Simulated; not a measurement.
# Magnetic state of VBrO from several starts

Aim: find out whether VBrO carries moments, and which collinear order costs least.

Calculated with an electronic-structure code; PBEsol with U = 2.56 eV on V d; plane-wave spin-polarised DFT, collinear, default PAW files, self-consistent single point.

## 1. The structure

The structure is orthorhombic, space group Pmmn (No. 59). Conventional cell: a = 3.380 Å, b = 3.775 Å, c = 8.425 Å, α = 90.00°, β = 90.00°, γ = 90.00°. V has 4 O at 1.97 to 2.07 Å and 2 Br at 2.53 Å nearest. Nearest to Br lie 2 V at 2.53 Å. Nearest to O lie 4 V at 1.97 to 2.07 Å. Farther neighbours and most contacts between anions are not listed.

## 2. Order 1, typed as ferro ++

The first start has every moment pointing the same way.

Contents of input.yaml:

```yaml
crystal:
  lattice:
    - [3.38, 0.0, 0.0]
    - [0.0, 3.775, 0.0]
    - [0.0, 0.0, 8.425]
  atoms:
    - { symbol: V, position: [0.5, 0.5, 0.104], spin: 2.0 }
    - { symbol: V, position: [0.0, 0.0, 0.896], spin: 2.0 }
    - { symbol: Br, position: [0.0, 0.5, 0.328] }
    - { symbol: Br, position: [0.5, 0.0, 0.672] }
    - { symbol: O, position: [0.0, 0.5, 0.963] }
    - { symbol: O, position: [0.5, 0.0, 0.037] }
magnetization:
  spin_polarized: true
kpoints:
  mp_grid: { grid: [8, 8, 4] }
hamiltonian:
  xc: pbesol
  hubbard:
    sites: [{ species: V, l: d, u_eff: 2.56 }]
    projectors: ortho-atomic
scf:
  occupations: { method: fermi_dirac, width: 0.1 }
checkpoint:
  write: ground.run
  compress: false
  write_wavefunctions: false
  write_every: 100000
```

Run with:

```bash
$ dft run input.yaml --threads 4 --pin off --max-ram 8192MiB --backend cpu --events-out ev --progress --plain --runs-dir out
```

Numbers of over 12 decimals in the logs are rounded to 6 here.

Output:

```text
Engine: dft, aarch64-unknown-linux-gnu
Pseudopotentials: kind: paw
Pseudopotential: V, paw, valence charge 13, recommended cutoff 420 eV (normal), V.paw
Pseudopotential: Br, paw, valence charge 7, recommended cutoff 420 eV (normal), Br.paw
Pseudopotential: O, paw, valence charge 6, recommended cutoff 420 eV (normal), O.paw
Functional definition: PBEsol
  exchange = pbesol_x
  correlation = pbesol_c
Crystal: 6 atoms, lattice volume = 107.499 Å³
Basis set: ecut = 420 eV, 2099 PW (Γ)
Bands: 34, of which v1, the nominal top of the filled ones, is band 26 counted from 1 (25 counted from 0)
Symmetry: 8 space group operations
Space group: Pmmn (ITA 59), of the structure as read, at distance tolerance 4.8e-5 Å
Magnetic group: BNS 59.405 (UNI 503), of the structure as read, at distance tolerance 4.8e-5 Å
k-points: 75 of 256
Non-local potential: V, projectors of the file, l = 0: 3, l = 1: 2, l = 2: 3, l = 3: 1
Non-local potential: Br, projectors of the file, l = 0: 2, l = 1: 2, l = 2: 2
Non-local potential: O, projectors of the file, l = 0: 2, l = 1: 2, l = 2: 1
PAW form: soft (Blöchl's): semilocal exchange-correlation on the pseudo side does not see the compensation charge
PAW frozen core: V, regenerated for the run's functional, and the local potential with it (the file was generated under x = pbe(κ = 0.804, μ = 0.219515), c = pbe(β = 0.066725))
PAW frozen core: Br, regenerated for the run's functional, and the local potential with it (the file was generated under x = pbe(κ = 0.804, μ = 0.219515), c = pbe(β = 0.066725))
PAW frozen core: O, regenerated for the run's functional, and the local potential with it (the file was generated under x = pbe(κ = 0.804, μ = 0.219515), c = pbe(β = 0.066725))
PAW one-centre angular grid: V, 590 points (default); XC on 64 Gauss nodes
PAW one-centre angular grid: Br, 110 points (default); XC on 64 Gauss nodes
PAW one-centre angular grid: O, 110 points (default); XC on 64 Gauss nodes
Initial density: superposition of atomic densities (chi_scale 0.1, normalization cell, long waves kept (reshape's long-wave potential 0.07 eV rms))
Starting moments: Σ|m| = 4 μB on 2 of 6 sites
Initial wavefunctions: pseudopotential atomic-orbital guess
Functional: x = pbesol(κ = 0.804, μ = 0.123457), c = pbesol(β = 0.046)
SCF iter   1: F=—  HF=-12366.374745 eV  |F-HF|=—  |Δ(HF+E_count)|=         —  Δρ=6.62e-2 (↑6.62e-2 ↓3.09e-2)  dr2=1.82e1  dr2_m=5.71e-1  M=4.020 μB ∫|m|=5.675 μB  β_m=1.00  ethr=3.10e-3  ⟨swp⟩=6.4  Hψ=21335  notcnv=0
preconditioner: auto → Kerker (q_TF=auto, 2.417 Å⁻¹)  [metal: Δε(μ)=0.008 eV  Ē_g=8.149 eV  σ=0.100 eV  W_gap=0.02  n_scr=26 (ndim 8)  ℏωp=21.5 eV  f_vac=0.034  D(μ)=4.49/eV (n_scr^D=38)]
spin=Collinear: Kerker preconditioning applied to the charge; magnetization (m = ρ↑ − ρ↓) channel mixes plain (no charge-response kernel on spin).
SCF iter   2: F=—  HF=-12365.526814 eV  |F-HF|=—  |Δ(HF+E_count)|=   8.48e-1  Δρ=1.83e-2 (↑1.83e-2 ↓1.51e-2)  dr2=2.35e0  dr2_m=6.91e-2  M=4.000 μB ∫|m|=5.210 μB  β_m=0.30  ethr=3.10e-3  ⟨swp⟩=3.0  Hψ=11678  notcnv=0  defer=9
SCF iter   3: F=—  HF=-12365.703186 eV  |F-HF|=—  |Δ(HF+E_count)|=   1.76e-1  Δρ=1.58e-2 (↑1.58e-2 ↓1.07e-2)  dr2=1.14e0  dr2_m=6.60e-2  M=4.000 μB ∫|m|=5.062 μB  β_m=0.30  ethr=3.10e-3  ⟨swp⟩=2.0  Hψ=6418  notcnv=0  defer=9
SCF iter   4: F=—  HF=-12365.750387 eV  |F-HF|=—  |Δ(HF+E_count)|=   4.72e-2  Δρ=1.08e-2 (↑1.08e-2 ↓6.65e-3)  dr2=1.28e-1  dr2_m=5.85e-2  M=4.000 μB ∫|m|=4.880 μB  β_m=0.30  ethr=2.20e-3  ⟨swp⟩=2.3  Hψ=8223  notcnv=0  defer=95
SCF iter   5: F=—  HF=-12365.865439 eV  |F-HF|=—  |Δ(HF+E_count)|=   1.15e-1  Δρ=8.87e-3 (↑8.87e-3 ↓5.58e-3)  dr2=5.80e-2  dr2_m=4.52e-2  M=4.000 μB ∫|m|=4.818 μB  β_m=0.30  ethr=2.47e-4  ⟨swp⟩=2.2  Hψ=8525  notcnv=0  defer=161
SCF iter   6: F=—  HF=-12365.962591 eV  |F-HF|=—  |Δ(HF+E_count)|=   9.72e-2  Δρ=8.06e-3 (↑8.06e-3 ↓5.45e-3)  dr2=2.86e-2  dr2_m=3.78e-2  M=4.000 μB ∫|m|=4.763 μB  β_m=0.30  ethr=1.12e-4  ⟨swp⟩=2.2  Hψ=7805  notcnv=0  defer=161
SCF iter   7: F=—  HF=-12366.054953 eV  |F-HF|=—  |Δ(HF+E_count)|=   9.24e-2  Δρ=6.13e-3 (↑4.44e-3 ↓6.13e-3)  dr2=2.40e-2  dr2_m=2.46e-2  M=4.000 μB ∫|m|=4.734 μB  β_m=0.30  ethr=5.49e-5  ⟨swp⟩=2.0  Hψ=9897  notcnv=0  defer=161
SCF iter   8: F=—  HF=-12366.127458 eV  |F-HF|=—  |Δ(HF+E_count)|=   7.25e-2  Δρ=7.90e-3 (↑7.90e-3 ↓4.15e-3)  dr2=9.33e-3  dr2_m=3.44e-2  M=4.000 μB ∫|m|=4.641 μB  β_m=0.30  ethr=4.61e-5  ⟨swp⟩=1.1  Hψ=5257  notcnv=0  defer=161
Mixer restart at iter 8: flushing history
spin-set hold released at iteration 8 (site moments contracting): the magnetisation degrees of freedom join the quasi-Newton model from the next iteration; the mixer history was flushed
SCF iter   9: F=—  HF=-12366.211626 eV  |F-HF|=—  |Δ(HF+E_count)|=   8.42e-2  Δρ=9.31e-3 (↑9.31e-3 ↓3.25e-3)  dr2=1.79e-2  dr2_m=3.70e-2  M=4.000 μB ∫|m|=4.563 μB  β_m=0.65  ethr=1.79e-5  ⟨swp⟩=1.9  Hψ=6526  notcnv=0  defer=161
[...]
SCF 1 converged in 18 iterations: F = -12366.465728 eV  dr2 = 1.13e-8
  greatest PAW one-centre occupation: 1.000 electrons in one spin orbital (limit 2), on the V atom at site 1 (counted from 0), in its partial waves of l = 0
Symmetry: 4 space group operations
k-points: 90 of 256
Initial density: read from a saved state, or passed on in memory by an earlier SCF of this step, an earlier step, the calling program or the single point that the run made first
Starting moments: Σ|m| = 4 μB on 2 of 6 sites; this step starts from the density that it was given
Initial wavefunctions: those read from a saved state, or passed on in memory by an earlier step or the calling program
iter 1 solved again at ethr=2.08e-11 eV; its pass at ethr=1.92e-6 eV (dr2=1.08e-8 eV) is discarded
SCF iter   1: F=—  HF=-12366.465728 eV  |F-HF|=—  |Δ(HF+E_count)|=         —  Δρ=1.98e-6 (↑1.98e-6 ↓8.96e-7)  dr2=1.08e-8  dr2_m=8.24e-10  M=4.000 μB ∫|m|=4.206 μB  ethr=2.08e-11  ⟨swp⟩=1.0  Hψ=30565  notcnv=0
preconditioner: auto → Resta (q_TF=auto, 2.417 Å⁻¹)  ε∞=6.2  [insulator: Δε(μ)=1.019 eV  Ē_g=9.393 eV  σ=0.100 eV  W_gap=0.99  n_scr=26 (ndim 8)  ℏωp=21.5 eV  f_vac=0.061  D(μ)=0.03/eV (n_scr^D=0)  ε∞_Penn≈6.2]
spin=Collinear: Resta preconditioning applied to the charge; magnetization (m = ρ↑ − ρ↓) channel mixes plain (no charge-response kernel on spin).
SCF iter   2: F=—  HF=-12366.465738 eV  |F-HF|=—  |Δ(HF+E_count)|=   1.06e-5  Δρ=1.09e-4 (↑1.09e-4 ↓8.67e-5)  dr2=5.45e-5  dr2_m=2.90e-7  M=4.000 μB ∫|m|=4.206 μB  ethr=1.92e-6  ⟨swp⟩=1.0  Hψ=20792  notcnv=0
SCF iter   3: F=—  HF=-12366.465727 eV  |F-HF|=—  |Δ(HF+E_count)|=   1.08e-5  Δρ=1.22e-5 (↑1.22e-5 ↓9.35e-6)  dr2=9.97e-7  dr2_m=1.61e-8  M=4.000 μB ∫|m|=4.207 μB  ethr=1.13e-7  ⟨swp⟩=1.0  Hψ=12960  notcnv=0
SCF iter   4: F=-12366.465728 eV  HF=-12366.465728 eV  |F-HF|=8.80e-9  |Δ(HF+E_count)|=   1.98e-7  Δρ=1.35e-6 (↑1.35e-6 ↓9.22e-7)  dr2=9.38e-9  dr2_m=1.04e-10  M=4.000 μB ∫|m|=4.206 μB  ethr=1.92e-10  ⟨swp⟩=1.0  Hψ=12960  notcnv=0
an SCF along what the orbitals of the run's state read of its open shells (or to have them read: on a GPU, or by another smearing), with 4 of the crystal's symmetry operations given up (90 k-points in place of 75), reached no lower state that the run goes on to. This is no proof of a minimum
k-points: 75 of 256 (time reversal used)
iter 1 solved again at ethr=2.08e-11 eV; its pass at ethr=1.92e-6 eV (dr2=1.08e-8 eV) is discarded
SCF iter   1: F=—  HF=-12366.465728 eV  |F-HF|=—  |Δ(HF+E_count)|=         —  Δρ=1.98e-6 (↑1.98e-6 ↓8.96e-7)  dr2=1.08e-8  dr2_m=8.24e-10  M=4.000 μB ∫|m|=4.206 μB  ethr=2.08e-11  ⟨swp⟩=1.0  Hψ=25448  notcnv=0
spin=Collinear: Resta preconditioning applied to the charge; magnetization (m = ρ↑ − ρ↓) channel mixes plain (no charge-response kernel on spin).
SCF iter   2: F=—  HF=-12366.465736 eV  |F-HF|=—  |Δ(HF+E_count)|=   8.35e-6  Δρ=1.00e-4 (↑1.00e-4 ↓8.13e-5)  dr2=4.72e-5  dr2_m=2.37e-7  M=4.000 μB ∫|m|=4.206 μB  ethr=1.92e-6  ⟨swp⟩=1.0  Hψ=17265  notcnv=0
SCF iter   3: F=—  HF=-12366.465727 eV  |F-HF|=—  |Δ(HF+E_count)|=   8.49e-6  Δρ=1.58e-5 (↑1.58e-5 ↓1.16e-5)  dr2=1.28e-6  dr2_m=2.07e-8  M=4.000 μB ∫|m|=4.207 μB  ethr=9.76e-8  ⟨swp⟩=1.0  Hψ=10800  notcnv=0
SCF iter   4: F=-12366.465728 eV  HF=-12366.465728 eV  |F-HF|=1.02e-8  |Δ(HF+E_count)|=   1.50e-7  Δρ=1.81e-6 (↑1.81e-6 ↓1.22e-6)  dr2=1.10e-8  dr2_m=1.94e-10  M=4.000 μB ∫|m|=4.206 μB  ethr=1.92e-10  ⟨swp⟩=1.0  Hψ=10800  notcnv=0
an SCF along what the orbitals of the run's state read of its open shells (or to have them read: on a GPU, or by another smearing), with 4 of the crystal's symmetry operations given up, reached no lower state that the run goes on to. This is no proof of a minimum
SCF converged after 18 iterations
Magnetization: 4.0000 μB (28.0000 up, 24.0000 down)
Absolute magnetization: 4.2059 μB (∫|ρ↑−ρ↓|, with the PAW one-centre terms)
Spin contamination: 0.0325 ħ² per cell (⟨S²⟩ above its minimum at these occupations)
Per-site moments (μB) at R_I (Å): [(1.532208, 0.812666), (1.532208, 0.812666), (-0.021305, 1.044987), (-0.021305, 1.044987), (-0.011961, 0.812666), (-0.011961, 0.812666)]
Free energy (F): -12366.465728 eV
Harris-Foulkes:  -12366.465728 eV  (|F-HF|=3.78e-9)
Internal energy: -12366.463315 eV  (E = F + TS)
E sigma→0 (E₀):  -12366.464521 eV
Entropy (-TS):   -0.002412 eV (-0.402 meV/atom)
Fermi energy:    7.174355 eV
--- Per-component energies (eV) ---
  E_band       = -586.804094
  E_kinetic    = 1284.553303
  E_local      = -7069.619276  (includes V_loc(G=0)·N_el)
  E_nonlocal   = 152.978150
  E_hartree    = 3129.067304
  E_xc         = -925.298620
  E_vxc        = -721.109333  (∫ρ·V_xc dr)
  E_hubbard    = 2.883778  (on-site DFT+U / exact-exchange correction)
  E_vhub       = -2.874745  (the Hubbard potential's part of the band-sum identity)
  E_paw        = -6884.195777  (= ΣΔE_a)
  E_vpaw       = -488.872420  (= ΣTr[D̂ρ^β])
  E_aug_tail   = 0.005497  (compensation charges beyond the density's cutoff)
  E_ewald      = -2057.392150
  E_core_change = 0.554475  (= ΣΔE_core)
  E_smearing   = -0.002412  (= −TS)
  E_closure    = 0.000000  (closes the sum)
  Σ components = -12366.465728   (vs F -12366.465728, Δ=0.00e0)
Occupation matrices written to <dir>
```

It took 1.9 min on 4 threads of Arm Neoverse V1, shared host; peak memory 2.1 GiB; 7.3 min of CPU time.

Site moment by atom:

```
atom  site moment (μB)
  V1              1.53
  V2              1.53
 Br3             -0.02
 Br4             -0.02
  O5             -0.01
  O6             -0.01
```

The run ends ferromagnetic, with moments up to 1.53 μB.

## 3. Run 2 (antiferro +−)

Now an order with opposed moments, at the same cutoff and smearing.

The shells start from the occupation matrices of the lowest run so far, in the hope that the orders share one orbital state.

Contents of input.yaml:

```yaml
crystal:
  lattice:
    - [3.38, 0.0, 0.0]
    - [0.0, 3.775, 0.0]
    - [0.0, 0.0, 8.425]
  atoms:
    - { symbol: V, position: [0.5, 0.5, 0.104], spin: 2.0 }
    - { symbol: V, position: [0.0, 0.0, 0.896], spin: -2.0 }
    - { symbol: Br, position: [0.0, 0.5, 0.328] }
    - { symbol: Br, position: [0.5, 0.0, 0.672] }
    - { symbol: O, position: [0.0, 0.5, 0.963] }
    - { symbol: O, position: [0.5, 0.0, 0.037] }
magnetization:
  spin_polarized: true
kpoints:
  mp_grid: { grid: [8, 8, 4] }
hamiltonian:
  xc: pbesol
  hubbard:
    occupation_matrices:
      a0_more:
        matrix:
          - [0.9302, 0.0, 0.0, -0.1925, 0.0]
          - [0.0, 0.2955, 0.0, 0.0, 0.0]
          - [0.0, 0.0, 0.1576, 0.0, 0.0]
          - [-0.1925, 0.0, 0.0, 0.3181, 0.0]
          - [0.0, 0.0, 0.0, 0.0, 0.991]
      a0_less:
        matrix:
          - [0.0976, 0.0, 0.0, 0.0531, 0.0]
          - [0.0, 0.216, 0.0, 0.0, 0.0]
          - [0.0, 0.0, 0.1071, 0.0, 0.0]
          - [0.0531, 0.0, 0.0, 0.1893, 0.0]
          - [0.0, 0.0, 0.0, 0.0, 0.0733]
      a1_more:
        matrix:
          - [0.9302, 0.0, 0.0, -0.1925, 0.0]
          - [0.0, 0.2955, 0.0, 0.0, 0.0]
          - [0.0, 0.0, 0.1576, 0.0, 0.0]
          - [-0.1925, 0.0, 0.0, 0.3181, 0.0]
          - [0.0, 0.0, 0.0, 0.0, 0.991]
      a1_less:
        matrix:
          - [0.0976, 0.0, 0.0, 0.0531, 0.0]
          - [0.0, 0.216, 0.0, 0.0, 0.0]
          - [0.0, 0.0, 0.1071, 0.0, 0.0]
          - [0.0531, 0.0, 0.0, 0.1893, 0.0]
          - [0.0, 0.0, 0.0, 0.0, 0.0733]
    sites:
      - { site: 0, l: d, u_eff: 2.56, starting_ns: [{ spin: up, occupation_matrix: a0_more }, { spin: down, occupation_matrix: a0_less }] }
      - { site: 1, l: d, u_eff: 2.56, starting_ns: [{ spin: up, occupation_matrix: a1_less }, { spin: down, occupation_matrix: a1_more }] }
    projectors: ortho-atomic
scf:
  occupations: { method: fermi_dirac, width: 0.1 }
  lower_state_search: "off"
checkpoint:
  write: ground.run
  compress: false
  write_wavefunctions: false
  write_every: 100000
```

Output:

```text
[...]
Crystal: 6 atoms, lattice volume = 107.499 Å³
Basis set: ecut = 420 eV, 2099 PW (Γ)
Bands: 34, of which v1, the nominal top of the filled ones, is band 26 counted from 1 (25 counted from 0)
Symmetry: 4 space group operations
[...]
k-points: 75 of 256 (time reversal used)
[...]
Starting moments: Σ|m| = 4 μB on 2 of 6 sites
Starting magnetic order: antiferromagnet; an inversion exchanges its spin sublattices: spin-degenerate at every k-point
[...]
SCF iter   1: F=—  HF=-12366.973275 eV  |F-HF|=—  |Δ(HF+E_count)|=         —  Δρ=4.63e-2 (↑4.63e-2 ↓4.63e-2)  dr2=1.28e1  dr2_m=5.32e-1  M=0.000 μB ∫|m|=4.736 μB  β_m=1.00  ethr=3.10e-3  ⟨swp⟩=6.4  Hψ=21782  notcnv=0
[...]
SCF iter  14: F=-12366.448129 eV  HF=-12366.448128 eV  |F-HF|=3.54e-8  |Δ(HF+E_count)|=   1.77e-7  Δρ=4.65e-6 (↑4.62e-6 ↓4.65e-6)  dr2=4.32e-8  dr2_m=1.06e-8  M=0.000 μB ∫|m|=4.128 μB  ethr=1.92e-10  ⟨swp⟩=1.5  Hψ=15242  notcnv=0
SCF 1 converged in 14 iterations: F = -12366.448129 eV  dr2 = 4.32e-8
[...]
SCF converged after 14 iterations
Magnetization: 0.0000 μB (26.0000 up, 26.0000 down)
Absolute magnetization: 4.1335 μB (∫|ρ↑−ρ↓|, with the PAW one-centre terms)
[...]
Per-site moments (μB) at R_I (Å): [(1.497616, 0.812666), (-1.497618, 0.812666), (-0.019958, 1.044987), (0.019958, 1.044987), (0.00934502, 0.812666), (-0.00934546, 0.812666)]
Free energy (F): -12366.448129 eV
[...]
Internal energy: -12366.446792 eV  (E = F + TS)
E sigma→0 (E₀):  -12366.447460 eV
Entropy (-TS):   -0.001336 eV (-0.223 meV/atom)
Fermi energy:    7.168159 eV
[...]
--- Specified on-site occupations, and those of the state reported ---
  electrons in the specified blocks: 6.7514 specified, 6.7447 found
  site 0 (l=d) ↑: largest change of an orbital's occupation 0.0156; electrons 2.6924 specified, 2.6676 found; spectral distance 0.0198
  site 1 (l=d) ↓: largest change of an orbital's occupation 0.0156; electrons 2.6924 specified, 2.6676 found; spectral distance 0.0198
[...]
Occupation matrices written to <dir>
```

Run time: 23 s. Hardware: 4 threads; peak memory 0.86 GiB.

Site moment by atom:

```
atom  site moment (μB)
  V1              1.50
  V2             -1.50
 Br3             -0.02
 Br4              0.02
  O5              0.01
  O6             -0.01
```

The run ends antiferromagnetic, with moments up to 1.50 μB, 2.93 meV an atom above the first run in free energy.

## 4. Run 3 (antiferro q=(1/2,0,0) +−+−)

Wavevectors q are in fractions of the reciprocal vectors of the first cell as typed.

The shells start from the occupation matrices of the lowest run so far, in the hope that the orders share one orbital state.

This order needs a doubled cell of 12 atoms.

Edit input.yaml of step 3 so:

```diff
@@ -2,3 +2,3 @@
   lattice:
-    - [3.38, 0.0, 0.0]
+    - [6.76, 0.0, 0.0]
     - [0.0, 3.775, 0.0]
@@ -6,8 +6,14 @@
   atoms:
-    - { symbol: V, position: [0.5, 0.5, 0.104], spin: 2.0 }
-    - { symbol: V, position: [0.0, 0.0, 0.896], spin: -2.0 }
+    - { symbol: V, position: [0.25, 0.5, 0.104], spin: 2.0 }
+    - { symbol: V, position: [0.75, 0.5, 0.104], spin: -2.0 }
+    - { symbol: V, position: [0.0, 0.0, 0.896], spin: 2.0 }
+    - { symbol: V, position: [0.5, 0.0, 0.896], spin: -2.0 }
     - { symbol: Br, position: [0.0, 0.5, 0.328] }
-    - { symbol: Br, position: [0.5, 0.0, 0.672] }
+    - { symbol: Br, position: [0.5, 0.5, 0.328] }
+    - { symbol: Br, position: [0.25, 0.0, 0.672] }
+    - { symbol: Br, position: [0.75, 0.0, 0.672] }
     - { symbol: O, position: [0.0, 0.5, 0.963] }
-    - { symbol: O, position: [0.5, 0.0, 0.037] }
+    - { symbol: O, position: [0.5, 0.5, 0.963] }
+    - { symbol: O, position: [0.25, 0.0, 0.037] }
+    - { symbol: O, position: [0.75, 0.0, 0.037] }
 magnetization:
@@ -15,3 +21,3 @@
 kpoints:
-  mp_grid: { grid: [8, 8, 4] }
+  mp_grid: { grid: [4, 8, 4] }
 hamiltonian:
@@ -50,3 +56,5 @@
       - { site: 0, l: d, u_eff: 2.56, starting_ns: [{ spin: up, occupation_matrix: a0_more }, { spin: down, occupation_matrix: a0_less }] }
-      - { site: 1, l: d, u_eff: 2.56, starting_ns: [{ spin: up, occupation_matrix: a1_less }, { spin: down, occupation_matrix: a1_more }] }
+      - { site: 1, l: d, u_eff: 2.56, starting_ns: [{ spin: up, occupation_matrix: a0_less }, { spin: down, occupation_matrix: a0_more }] }
+      - { site: 2, l: d, u_eff: 2.56, starting_ns: [{ spin: up, occupation_matrix: a1_more }, { spin: down, occupation_matrix: a1_less }] }
+      - { site: 3, l: d, u_eff: 2.56, starting_ns: [{ spin: up, occupation_matrix: a1_less }, { spin: down, occupation_matrix: a1_more }] }
     projectors: ortho-atomic
```

Output:

```text
[...]
Crystal: 12 atoms, lattice volume = 214.998 Å³
Basis set: ecut = 420 eV, 4191 PW (Γ)
Bands: 68, of which v1, the nominal top of the filled ones, is band 52 counted from 1 (51 counted from 0)
Symmetry: 4 space group operations
[...]
k-points: 50 of 128
[...]
Starting moments: Σ|m| = 8 μB on 4 of 12 sites
[...]
Free energy (F): -24732.915869 eV
[...]
Internal energy: -24732.913586 eV  (E = F + TS)
E sigma→0 (E₀):  -24732.914727 eV
Entropy (-TS):   -0.002283 eV (-0.190 meV/atom)
Fermi energy:    7.189259 eV
[...]
--- Specified on-site occupations, and those of the state reported ---
  electrons in the specified blocks: 13.5028 specified, 13.4976 found
[...]
Occupation matrices written to <dir>
[key lines of the parts left out:]
SCF converged after 17 iterations
Magnetization: 0.0000 μB (52.0000 up, 52.0000 down)
```

Run time: 28 s. Hardware: 4 threads; peak memory 1.6 GiB.

Site moment by atom:

```
atom  site moment (μB)
  V1              1.51
  V2             -1.51
  V3              1.51
  V4             -1.51
 Br5              0.00
 Br6              0.00
 Br7              0.00
 Br8              0.00
  O9             -0.01
 O10              0.01
 O11             -0.01
 O12              0.01
```

The run ends antiferromagnetic, with moments up to 1.51 μB, 1.30 meV an atom above the first run in free energy.

(Part 1 of 3 ends here.)

[Logs and program files are shortened in this print: banners, set-up blocks, solver, clock and traceback lines can be left out without a mark of their own.]

[Logs are printed without paths, hosts, clocks, repeated set-up lines and the standing remarks that a program may print on its own settings, such as how far it seeks lower states.]

[Hosts, paths, dates, database ids (printed as entryN), source tags and the programs' standing remarks are cut or masked in the printed files.]

[Where a cell is said to come from a database of computed structures, the database is the Materials Project.]
